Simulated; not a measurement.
# The substitutional impurity Ba_B in BP (F-43m) at charge +1

Wanted: the geometry of Ba_B at charge +1 in BP (F-43m), and the states that it brings. We take a cell of 54 host atoms with 1 B taken out and 1 Ba put in.

Program: an electronic-structure code. Level of theory: plane-wave PAW DFT, r2SCAN; relaxation and single points of a defect supercell at fixed charge in a uniform background. Results are calculated unless marked as measured.

## Step 1: Starting point

The cell holds 54 atoms: 26 B, 27 P and 1 Ba. Cell: a = 9.623 Å, b = 9.623 Å, c = 9.623 Å, α = 60.0°, β = 60.0°, γ = 60.0°. It derives from BP (space group F-43m). Nearest the centre at fractional (0.667, 0.333, 0.667): Ba47 at 0.00 Å, P22 at 1.96 Å, P40 at 1.96 Å, P24 at 1.96 Å, P28 at 1.96 Å, B41 at 3.21 Å, B35 at 3.21 Å, B29 at 3.21 Å. The cell carries charge +1.

Known beforehand: the electronic dielectric constant, 9.31, and the static one, 9.42, computed on the host (DFPT, PBEsol, on the r2SCAN cell), and a cell off the functional's own equilibrium shifts the ionic part.

The cell's shortest repeat is 9.6 Å.

## Step 2: Relaxing the atoms, r2SCAN

Random displacements of about 0.05 Å break the site symmetry at the start, so that the relaxation can reach a distorted minimum if there is one. Forces are taken on a 2×2×2 shifted mesh. The cell holds 1 electron fewer than the neutral one, with a uniform background that keeps it neutral on the whole.

File qp1.relax/input.yaml:

```yaml
crystal:
  lattice:
    - [0.0, 6.80455623, 6.80455623]
    - [6.80455623, 0.0, 6.80455623]
    - [6.80455623, 6.80455623, 0.0]
  atoms:
    - { symbol: B, position: [0.0, 0.0, 0.0] }
    - { symbol: P, position: [0.25, 0.25, 0.25] }
    - { symbol: B, position: [0.0, 0.0, 0.33333333] }
    - { symbol: P, position: [0.25, 0.25, 0.58333333] }
    - { symbol: B, position: [0.0, 0.0, 0.66666667] }
    - { symbol: P, position: [0.25, 0.25, 0.91666667] }
    - { symbol: B, position: [0.0, 0.33333333, 0.0] }
    - { symbol: P, position: [0.25, 0.58333333, 0.25] }
    - { symbol: B, position: [0.0, 0.33333333, 0.33333333] }
    - { symbol: P, position: [0.25, 0.58333333, 0.58333333] }
    - { symbol: B, position: [0.0, 0.33333333, 0.66666667] }
    - { symbol: P, position: [0.25, 0.58333333, 0.91666667] }
    - { symbol: B, position: [0.0, 0.66666667, 0.0] }
    - { symbol: P, position: [0.25, 0.91666667, 0.25] }
    - { symbol: B, position: [0.0, 0.66666667, 0.33333333] }
    - { symbol: P, position: [0.25, 0.91666667, 0.58333333] }
    - { symbol: B, position: [0.0, 0.66666667, 0.66666667] }
    - { symbol: P, position: [0.25, 0.91666667, 0.91666667] }
    - { symbol: B, position: [0.33333333, 0.0, 0.0] }
    - { symbol: P, position: [0.58333333, 0.25, 0.25] }
    - { symbol: B, position: [0.33333333, 0.0, 0.33333333] }
    - { symbol: P, position: [0.58333333, 0.25, 0.58333333] }
    - { symbol: B, position: [0.33333333, 0.0, 0.66666667] }
    - { symbol: P, position: [0.58333333, 0.25, 0.91666667] }
    - { symbol: B, position: [0.33333333, 0.33333333, 0.0] }
    - { symbol: P, position: [0.58333333, 0.58333333, 0.25] }
    - { symbol: B, position: [0.33333333, 0.33333333, 0.33333333] }
    - { symbol: P, position: [0.58333333, 0.58333333, 0.58333333] }
    - { symbol: B, position: [0.33333333, 0.33333333, 0.66666667] }
    - { symbol: P, position: [0.58333333, 0.58333333, 0.91666667] }
    - { symbol: B, position: [0.33333333, 0.66666667, 0.0] }
    - { symbol: P, position: [0.58333333, 0.91666667, 0.25] }
    - { symbol: B, position: [0.33333333, 0.66666667, 0.33333333] }
    - { symbol: P, position: [0.58333333, 0.91666667, 0.58333333] }
    - { symbol: B, position: [0.33333333, 0.66666667, 0.66666667] }
    - { symbol: P, position: [0.58333333, 0.91666667, 0.91666667] }
    - { symbol: B, position: [0.66666667, 0.0, 0.0] }
    - { symbol: P, position: [0.91666667, 0.25, 0.25] }
    - { symbol: B, position: [0.66666667, 0.0, 0.33333333] }
    - { symbol: P, position: [0.91666667, 0.25, 0.58333333] }
    - { symbol: B, position: [0.66666667, 0.0, 0.66666667] }
    - { symbol: P, position: [0.91666667, 0.25, 0.91666667] }
    - { symbol: B, position: [0.66666667, 0.33333333, 0.0] }
    - { symbol: P, position: [0.91666667, 0.58333333, 0.25] }
    - { symbol: B, position: [0.66666667, 0.33333333, 0.33333333] }
    - { symbol: P, position: [0.91666667, 0.58333333, 0.58333333] }
    - { symbol: Ba, position: [0.66666667, 0.33333333, 0.66666667] }
    - { symbol: P, position: [0.91666667, 0.58333333, 0.91666667] }
    - { symbol: B, position: [0.66666667, 0.66666667, 0.0] }
    - { symbol: P, position: [0.91666667, 0.91666667, 0.25] }
    - { symbol: B, position: [0.66666667, 0.66666667, 0.33333333] }
    - { symbol: P, position: [0.91666667, 0.91666667, 0.58333333] }
    - { symbol: B, position: [0.66666667, 0.66666667, 0.66666667] }
    - { symbol: P, position: [0.91666667, 0.91666667, 0.91666667] }
  host:
    repeats: [3, 3, 3]
    atoms:
      - { symbol: B, position: [0.0, 0.0, 0.0] }
      - { symbol: P, position: [0.75, 0.75, 0.75] }
total_charge: 1
basis:
  ecutwfc: 500
  xc_grid: 2
hamiltonian:
  xc: r2scan
  pseudopotentials: { kind: paw, paw: { folder: soft_1 } }
kpoints:
  mp_grid: { grid: [2, 2, 2], shift: [0.5, 0.5, 0.5] }
scf:
  occupations: { method: fixed }
  max_iter: 80
output:
  forces: true
  charged_corrections:
    epsilon: 9.31
    static_epsilon: 9.42
    defect_position: [0.666667, 0.333333, 0.666667]
relax:
  f_tol: 0.02
  max_steps: 80
  random_displacement: { amplitude: 0.05, seed: 4104 }
checkpoint:
  write: "../qp1.relax.run"
  compress: false
  write_wavefunctions: true
  write_every: 100000
```

Started as:

```sh
$ dft run input.yaml --threads 4 --pin off --max-ram 7536MiB --backend cpu --events-out ev --progress --plain --runs-dir out
```

Numbers of over 12 decimals in the logs are rounded to 6 here.

Log:

```text
[... repeated set-up lines and file paths are left out, and long positions are rounded to six places ...]
Engine: dft, x86_64-unknown-linux-gnu
Pseudopotentials: kind: paw
Pseudopotential: B, paw, valence charge 3, recommended cutoff 500 eV (meta_gga), soft_1/B.paw
Pseudopotential: P, paw, valence charge 5, recommended cutoff 500 eV (meta_gga), soft_1/P.paw
Pseudopotential: Ba, paw, valence charge 10, recommended cutoff 500 eV (meta_gga), soft_1/Ba.paw
Functional definition: r2SCAN
  parameter k0 = 0.174
  parameter k1 = 0.065
  parameter a1 = 4.9479
  exchange = r2scan_x(k0 = k0, k1 = k1, a1 = a1)
  correlation = r2scan_c
Crystal: 54 atoms, lattice volume = 630.129 Å³
Basis set: ecut = 500 eV, 16049 PW (Γ), exchange–correlation on 144×144×144 points (8 copies of the dense FFT grid, shifted against one another)
Bands: 165, of which v1, the nominal top of the filled ones, is band 111 counted from 1 (110 counted from 0)
Symmetry: 1 space group operations
k-points: 4 of 8 (time reversal used)
Non-local potential: B, projectors of the file, l = 0: 2, l = 1: 2, l = 2: 1
Non-local potential: P, projectors of the file, l = 0: 2, l = 1: 2, l = 2: 1
Non-local potential: Ba, projectors of the file, l = 0: 3, l = 1: 2, l = 2: 2, l = 3: 2
PAW form: soft (Blöchl's): semilocal exchange-correlation on the pseudo side does not see the compensation charge
PAW frozen core: B, regenerated for the run's functional (the file was generated under x = pbe(κ = 0.804, μ = 0.219515), c = pbe(β = 0.066725))
PAW frozen core: P, regenerated for the run's functional (the file was generated under x = pbe(κ = 0.804, μ = 0.219515), c = pbe(β = 0.066725))
PAW frozen core: Ba, regenerated for the run's functional (the file was generated under x = pbe(κ = 0.804, μ = 0.219515), c = pbe(β = 0.066725))
PAW one-centre angular grid: B, 302 points (default); XC on 223 of its mesh's 2233 points in the sphere
PAW one-centre angular grid: P, 302 points (default); XC on 160 Gauss nodes
PAW one-centre angular grid: Ba, 302 points (default); XC on 160 Gauss nodes
Initial density: superposition of atomic densities (chi_scale 0.1, normalization cell, long waves kept (reshape's long-wave potential 0.09 eV rms))
Initial wavefunctions: pseudopotential atomic-orbital guess
Functional: x = r2scan, c = r2scan; τ floored in thin density (d = 2e-4 eV/Å³)
SCF iter   1: F=—  HF=-30560.320511 eV  |F-HF|=—  |Δ(HF+E_count)|=         —  Δρ=1.00e-1  dr2=2.05e2  dr2_τ=7.05e0  ethr=3.10e-3  ⟨swp⟩=6.5  Hψ=2940  notcnv=0  defer=204
preconditioner: auto → Resta (q_TF=auto, 2.293 Å⁻¹)  ε∞=4.8  [insulator: Δε(μ)=0.140 eV  Ē_g=11.074 eV  n_scr=136 (ndim 8)  ℏωp=21.6 eV  f_vac=0.000  ε∞_Penn≈4.8]
SCF iter   2: F=—  HF=-30539.307474 eV  |F-HF|=—  |Δ(HF+E_count)|=    2.10e1  Δρ=5.18e-2  dr2=2.84e1  dr2_τ=2.11e0  ethr=3.10e-3  ⟨swp⟩=6.5  Hψ=1600  notcnv=0  defer=202
SCF iter   3: F=—  HF=-30535.740152 eV  |F-HF|=—  |Δ(HF+E_count)|=    3.57e0  Δρ=2.92e-2  dr2=5.30e0  dr2_τ=9.12e-2  ethr=3.10e-3  ⟨swp⟩=4.0  Hψ=1191  notcnv=0  defer=207
SCF iter   4: F=—  HF=-30535.247213 eV  |F-HF|=—  |Δ(HF+E_count)|=   4.93e-1  Δρ=5.57e-3  dr2=6.50e-1  dr2_τ=2.26e-2  ethr=2.39e-3  ⟨swp⟩=3.0  Hψ=1159  notcnv=0  defer=205
SCF iter   5: F=—  HF=-30535.155707 eV  |F-HF|=—  |Δ(HF+E_count)|=   9.15e-2  Δρ=1.94e-3  dr2=7.44e-2  dr2_τ=2.18e-3  ethr=2.93e-4  ⟨swp⟩=3.2  Hψ=932  notcnv=0  defer=208
SCF iter   6: F=—  HF=-30535.148505 eV  |F-HF|=—  |Δ(HF+E_count)|=   7.20e-3  Δρ=7.66e-4  dr2=9.28e-3  dr2_τ=3.50e-4  ethr=3.35e-5  ⟨swp⟩=3.8  Hψ=1092  notcnv=0  defer=208
SCF iter   7: F=—  HF=-30535.147843 eV  |F-HF|=—  |Δ(HF+E_count)|=   6.62e-4  Δρ=2.16e-4  dr2=4.21e-4  dr2_τ=2.44e-5  ethr=4.18e-6  ⟨swp⟩=3.5  Hψ=924  notcnv=0  defer=208
SCF iter   8: F=—  HF=-30535.147880 eV  |F-HF|=—  |Δ(HF+E_count)|=   3.69e-5  Δρ=4.97e-5  dr2=1.76e-5  dr2_τ=1.07e-6  ethr=1.90e-7  ⟨swp⟩=2.8  Hψ=914  notcnv=0  defer=208
SCF iter   9: F=-30535.147882 eV  HF=-30535.147883 eV  |F-HF|=5.32e-7  |Δ(HF+E_count)|=   2.65e-6  Δρ=1.17e-5  dr2=1.37e-6  dr2_τ=6.56e-8  ethr=4.50e-9  ⟨swp⟩=6.0  Hψ=2261  notcnv=0
SCF 1 converged in 9 iterations: F = -30535.147882 eV  dr2 = 1.37e-6
  greatest PAW one-centre occupation: 0.936 electrons in one spin orbital (limit 2), on the Ba atom at site 46 (counted from 0), in its partial waves of l = 0
relax step   1: F+E_penalty+E_count = -30535.14788234 eV  Δ(F+E_penalty+E_count) = +0.000e0 eV  max|allowed force component| = 1.414e1 eV/Å  Δτ_max = 0.0000 Å  (9 SCF iters, dr2 threshold 1.00e-5 eV, accepted)
[... the SCF cycles and remarks between the steps are left out from here to the last step ...]
relax step   2: F+E_penalty+E_count = -30547.00016759 eV  Δ(F+E_penalty+E_count) = -1.185e1 eV  max|allowed force component| = 7.897e0 eV/Å  Δτ_max = 0.1950 Å  (6 SCF iters, dr2 threshold 1.00e-4 eV, accepted)
relax step   3: F+E_penalty+E_count = -30554.43104497 eV  Δ(F+E_penalty+E_count) = -7.431e0 eV  max|allowed force component| = 4.480e0 eV/Å  Δτ_max = 0.1949 Å  (7 SCF iters, dr2 threshold 1.00e-4 eV, accepted)
relax step   4: F+E_penalty+E_count = -30557.94515124 eV  Δ(F+E_penalty+E_count) = -3.514e0 eV  max|allowed force component| = 2.482e0 eV/Å  Δτ_max = 0.1948 Å  (6 SCF iters, dr2 threshold 1.00e-4 eV, accepted)
relax step   5: F+E_penalty+E_count = -30559.27564627 eV  Δ(F+E_penalty+E_count) = -1.330e0 eV  max|allowed force component| = 1.038e0 eV/Å  Δτ_max = 0.1991 Å  (6 SCF iters, dr2 threshold 1.00e-4 eV, accepted)
relax step   6: F+E_penalty+E_count = -30559.56648851 eV  Δ(F+E_penalty+E_count) = -2.908e-1 eV  max|allowed force component| = 4.787e-1 eV/Å  Δτ_max = 0.2000 Å  (6 SCF iters, dr2 threshold 1.00e-4 eV, accepted)
relax step   7: F+E_penalty+E_count = -30559.68006600 eV  Δ(F+E_penalty+E_count) = -1.136e-1 eV  max|allowed force component| = 4.988e-1 eV/Å  Δτ_max = 0.1905 Å  (6 SCF iters, dr2 threshold 4.01e-5 eV, accepted)
relax step   8: F+E_penalty+E_count = -30559.71297655 eV  Δ(F+E_penalty+E_count) = -3.291e-2 eV  max|allowed force component| = 6.785e-1 eV/Å  Δτ_max = 0.2000 Å  (6 SCF iters, dr2 threshold 5.29e-5 eV, accepted)
relax step   9: F+E_penalty+E_count = -30559.78376632 eV  Δ(F+E_penalty+E_count) = -7.079e-2 eV  max|allowed force component| = 1.938e-1 eV/Å  Δτ_max = 0.0964 Å  (5 SCF iters, dr2 threshold 1.00e-4 eV, accepted)
relax step  10: F+E_penalty+E_count = -30559.79468331 eV  Δ(F+E_penalty+E_count) = -1.092e-2 eV  max|allowed force component| = 4.806e-2 eV/Å  Δτ_max = 0.0236 Å  (6 SCF iters, dr2 threshold 3.06e-6 eV, accepted)
relax step  11: F+E_penalty+E_count = -30559.79513529 eV  Δ(F+E_penalty+E_count) = -4.520e-4 eV  max|allowed force component| = 7.043e-2 eV/Å  Δτ_max = 0.0147 Å  (6 SCF iters, accepted)
relax step  12: F+E_penalty+E_count = -30559.79580455 eV  Δ(F+E_penalty+E_count) = -6.693e-4 eV  max|allowed force component| = 2.235e-2 eV/Å  Δτ_max = 0.0086 Å  (6 SCF iters, accepted)
SCF iter   1: F=—  HF=-30559.796134 eV  |F-HF|=—  |Δ(HF+E_count)|=         —  Δρ=1.26e-4  dr2=1.33e-4  dr2_τ=2.78e-5  ethr=6.18e-7  ⟨swp⟩=5.0  Hψ=1315  notcnv=0  defer=207
SCF iter   2: F=—  HF=-30559.796138 eV  |F-HF|=—  |Δ(HF+E_count)|=   4.83e-6  Δρ=6.23e-5  dr2=1.88e-5  dr2_τ=3.80e-7  ethr=6.00e-8  ⟨swp⟩=3.0  Hψ=1148  notcnv=0  defer=207
SCF iter   3: F=—  HF=-30559.795923 eV  |F-HF|=—  |Δ(HF+E_count)|=   2.15e-4  Δρ=2.57e-5  dr2=4.16e-6  dr2_τ=1.06e-7  ethr=8.48e-9  ⟨swp⟩=2.8  Hψ=905  notcnv=0  defer=204
SCF iter   4: F=—  HF=-30559.795923 eV  |F-HF|=—  |Δ(HF+E_count)|=   2.67e-8  Δρ=6.06e-6  dr2=2.63e-7  dr2_τ=8.05e-9  ethr=1.87e-9  ⟨swp⟩=2.5  Hψ=823  notcnv=0  defer=204
SCF iter   5: F=-30559.795923 eV  HF=-30559.795923 eV  |F-HF|=4.15e-10  |Δ(HF+E_count)|=   3.51e-8  Δρ=1.63e-6  dr2=1.74e-8  dr2_τ=5.73e-10  ethr=4.50e-11  ⟨swp⟩=5.0  Hψ=1936  notcnv=0
SCF 13 converged in 5 iterations: F = -30559.795923 eV  dr2 = 1.74e-8
relax step  13: F+E_penalty+E_count = -30559.79592327 eV  Δ(F+E_penalty+E_count) = -1.187e-4 eV  max|allowed force component| = 1.339e-2 eV/Å  Δτ_max = 0.0020 Å  (5 SCF iters, accepted)
NSCF: frozen V_eff on 4 k-points
the band table was solved once a step of the walk had ended and its energy, with any forces and stress, was formed, with the checks that follow a solve (3951 applications of the Hamiltonian). They found nothing against the state; [...]
iter 1 solved again at ethr=7.82e-12 eV; its pass at ethr=3.10e-3 eV (dr2=1.74e-8 eV) is discarded
SCF iter   1: F=—  HF=-30559.795923 eV  |F-HF|=—  |Δ(HF+E_count)|=         —  Δρ=1.63e-6  dr2=1.74e-8  dr2_τ=5.74e-10  ethr=7.82e-12  ⟨swp⟩=1.0  Hψ=1836  notcnv=0
SCF iter   2: F=-30559.795923 eV  HF=-30559.795923 eV  |F-HF|=2.18e-9  |Δ(HF+E_count)|=   3.27e-9  Δρ=9.67e-7  dr2=4.65e-9  dr2_τ=8.91e-11  ethr=7.82e-12  ⟨swp⟩=4.0  Hψ=1330  notcnv=0
SCF 14 converged in 2 iterations: F = -30559.795923 eV  dr2 = 4.65e-9
NSCF: frozen V_eff on 4 k-points
the band table was solved once a step of the walk had ended and its energy, with any forces and stress, was formed, with the checks that follow a solve (2469 applications of the Hamiltonian). They found nothing against the state; [...]
SCF converged after 2 iterations
Free energy (F): -30559.795923 eV
Harris-Foulkes:  -30559.795923 eV  (|F-HF|=2.18e-9)
Internal energy: -30559.795923 eV  (E = F + TS)
E sigma→0 (E₀):  -30559.795923 eV
Fermi energy:    10.215207 eV
--- Per-component energies (eV) ---
  E_band       = 580.238615
  E_kinetic    = 3395.312924
  E_local      = -1768.073467  (includes V_loc(G=0)·N_el)
  E_nonlocal   = 1138.247756
  E_hartree    = 520.119479
  E_xc         = -2895.817060
  E_vxc        = -3046.378241  (∫ρ·V_xc dr)
  E_paw        = -22579.205840  (= ΣΔE_a)
  E_vpaw       = -318.083697  (= ΣTr[D̂ρ^β])
  E_aug_tail   = 0.000005  (compensation charges beyond the density's cutoff)
  E_vtau       = 138.974344  (kinetic-family band-sum trace: ∫τ·v_τ [+ j·A + Jᵃ·Aᵃ] dr)
  E_ewald      = -8367.517901
  E_core_change = -2.861819  (= ΣΔE_core)
  E_smearing   = -0.000000  (= −TS)
  E_closure    = -0.000000  (closes the sum)
  E_deformation_potential = 17.145115  (in the stress; not in F)
  Σ components = -30559.795923   (vs F -30559.795923, Δ=0.00e0)
--- Forces (eV/Å), atoms counted from 1 ---
  atom   1  B      0.00054757    -0.00104903    -0.00022633
  atom   2  P      0.00052133     0.00534223    -0.00178703
  [... 19 atoms left out ...]
  atom  22  P     -0.00494911     0.00279791     0.00659156
  [... 1 atom left out ...]
  atom  24  P      0.00342065    -0.00210933     0.00767701
  atom  25  B     -0.00198080    -0.00010672     0.00116542
  [... 2 atoms left out ...]
  atom  28  P     -0.00249499     0.00230259    -0.00300405
  atom  29  B     -0.00599573    -0.00503759    -0.00277362
  [... 5 atoms left out ...]
  atom  35  B      0.00027549    -0.00145673     0.00113260
  [... 4 atoms left out ...]
  atom  40  P     -0.00423360    -0.00543998    -0.00430390
  atom  41  B     -0.00143219    -0.00054305     0.00132074
  [... 3 atoms left out ...]
  atom  45  B      0.00334883     0.00301163     0.00604857
  [... 1 atom left out ...]
  atom  47  Ba     0.00139969    -0.00352081     0.00334851
  [... 7 atoms left out ...]
  max |Σ_I F_I| component: 2.07e-3 eV/Å
--- Charged-cell corrections in eV (Makov–Payne, q = +1.000 e, ε = 9.420) ---
  F (periodic)     = -30559.795923  (uncorrected; the corrections below are reported, never added to it)
  E_corr1          = +0.257494  (monopole, q²α_M/2εL)
  F Makov-Payne    = -30559.538429  (F + E_corr1; no measured alignment; for a localised charge, not one spread in a band: unchecked)
  no potential alignment in this run, which stands beside a crystal: run the host's input off dft write-host-input, and read the two finished runs by dft place-levels (neither reads a slab, a wire or a sheet, whose cell leaves a vacuum)
--- Band table (eV) ---
  k-point 0: bands = ["-17.5668", "-6.6190", "-5.7879", "-5.5594", [... 157 left out ...] "15.9724", "16.6224", "16.6987", "16.8362"]
  k-point 1: bands = ["-17.5668", "-6.4405", "-5.9911", "-5.6885", [... 157 left out ...] "16.0287", "16.1431", "16.1906", "16.2574"]
  [... further k-points left out ...]
--- Relaxed structure (13 steps of the walk, 13 accepted, 0 SCFs on fresh bases) ---
  F+E_penalty+E_count = -30559.79592327 eV   max|allowed force component| = 1.339e-2 eV/Å
  atoms:
    - { symbol: B, position: [-0.001131, 0.002996, -9.007761366980468e-5] }
    - { symbol: P, position: [0.250531, 0.250244, 0.251213] }
    [... 19 atoms left out ...]
    - { symbol: P, position: [0.541225, 0.224524, 0.543281] }
    [... 1 atom left out ...]
    - { symbol: P, position: [0.545274, 0.229218, 1.012637] }
    - { symbol: B, position: [0.324135, 0.341437, -0.000969] }
    [... 2 atoms left out ...]
    - { symbol: P, position: [0.573945, 0.608903, 0.575141] }
    - { symbol: B, position: [0.323268, 0.341329, 0.669731] }
    [... 5 atoms left out ...]
    - { symbol: B, position: [0.331000, 0.668835, 0.666743] }
    [... 4 atoms left out ...]
    - { symbol: P, position: [1.011133, 0.229751, 0.546776] }
    - { symbol: B, position: [0.662896, -0.004443, 0.664349] }
    [... 3 atoms left out ...]
    - { symbol: B, position: [0.668040, 0.340926, 0.324829] }
    [... 1 atom left out ...]
    - { symbol: Ba, position: [0.686815, 0.260014, 0.688076] }
    [... 7 atoms left out ...]
```

Elapsed: 2 min, on 4 threads of Intel Xeon 6975P-C (Granite Rapids), shared host; peak memory 3.2 GiB.

Relaxation path:

| step | energy less that of the first step (eV) | largest force component (eV/Å) |
| --- | --- | --- |
| 1 | 0.0000 | 14.1409 |
| 2 | -11.8523 | 7.8969 |
| 3 | -19.2832 | 4.4797 |
| 4 | -22.7973 | 2.4823 |
| 5 | -24.1278 | 1.0380 |
| 6 | -24.4186 | 0.4787 |
| 7 | -24.5322 | 0.4988 |
| 8 | -24.5651 | 0.6785 |
| 9 | -24.6359 | 0.1938 |
| 10 | -24.6468 | 0.0481 |
| 11 | -24.6473 | 0.0704 |
| 12 | -24.6479 | 0.0223 |
| 13 | -24.6480 | 0.0134 |

The atoms that moved most (Å, from the sites as typed, ahead of the random displacement, the mean shift of all atoms taken out):

| atom | dx | dy | dz | length |
| --- | --- | --- | --- | --- |
| P22 | -0.449 | -0.553 | -0.455 | 0.845 |
| P24 | 0.509 | 0.400 | -0.396 | 0.758 |
| P40 | -0.389 | 0.400 | 0.510 | 0.756 |
| Ba47 | -0.356 | 0.289 | -0.357 | 0.581 |
| P28 | 0.115 | -0.114 | 0.115 | 0.199 |
| B29 | 0.072 | -0.042 | -0.009 | 0.084 |
| B41 | -0.049 | -0.036 | -0.051 | 0.079 |
| B45 | -0.009 | -0.043 | 0.066 | 0.079 |

The largest force component ends at 0.0134 eV/Å, within the tolerance of 0.02 eV/Å. The energy fell by 24.65 eV, counted from the randomly displaced start.

Neighbours of Ba47 at the end:

| atom | distance (Å) |
| --- | --- |
| P40 | 2.630 |
| P24 | 2.631 |
| P22 | 2.632 |
| P28 | 2.742 |
| B41 | 2.793 |
| B37 | 2.835 |
| B5 | 2.835 |
| P52 | 3.234 |
| P36 | 3.236 |
| B29 | 3.260 |
| B45 | 3.260 |
| P54 | 3.276 |

(Part 1 of 2 ends here.)

[Logs are printed without paths, hosts, clocks, repeated set-up lines and the standing remarks that a program may print on its own settings, such as how far it seeks lower states.]

[Hosts, paths, dates, database ids (printed as entryN), source tags and the programs' standing remarks are cut or masked in the printed files.]

[A defect's name tells the site on which it was built; relaxed atoms can leave that site.]

[For some hosts the program warned that the k-mesh of the response run may be too coarse for force constants and the static dielectric constant; such warnings are not shown here.]
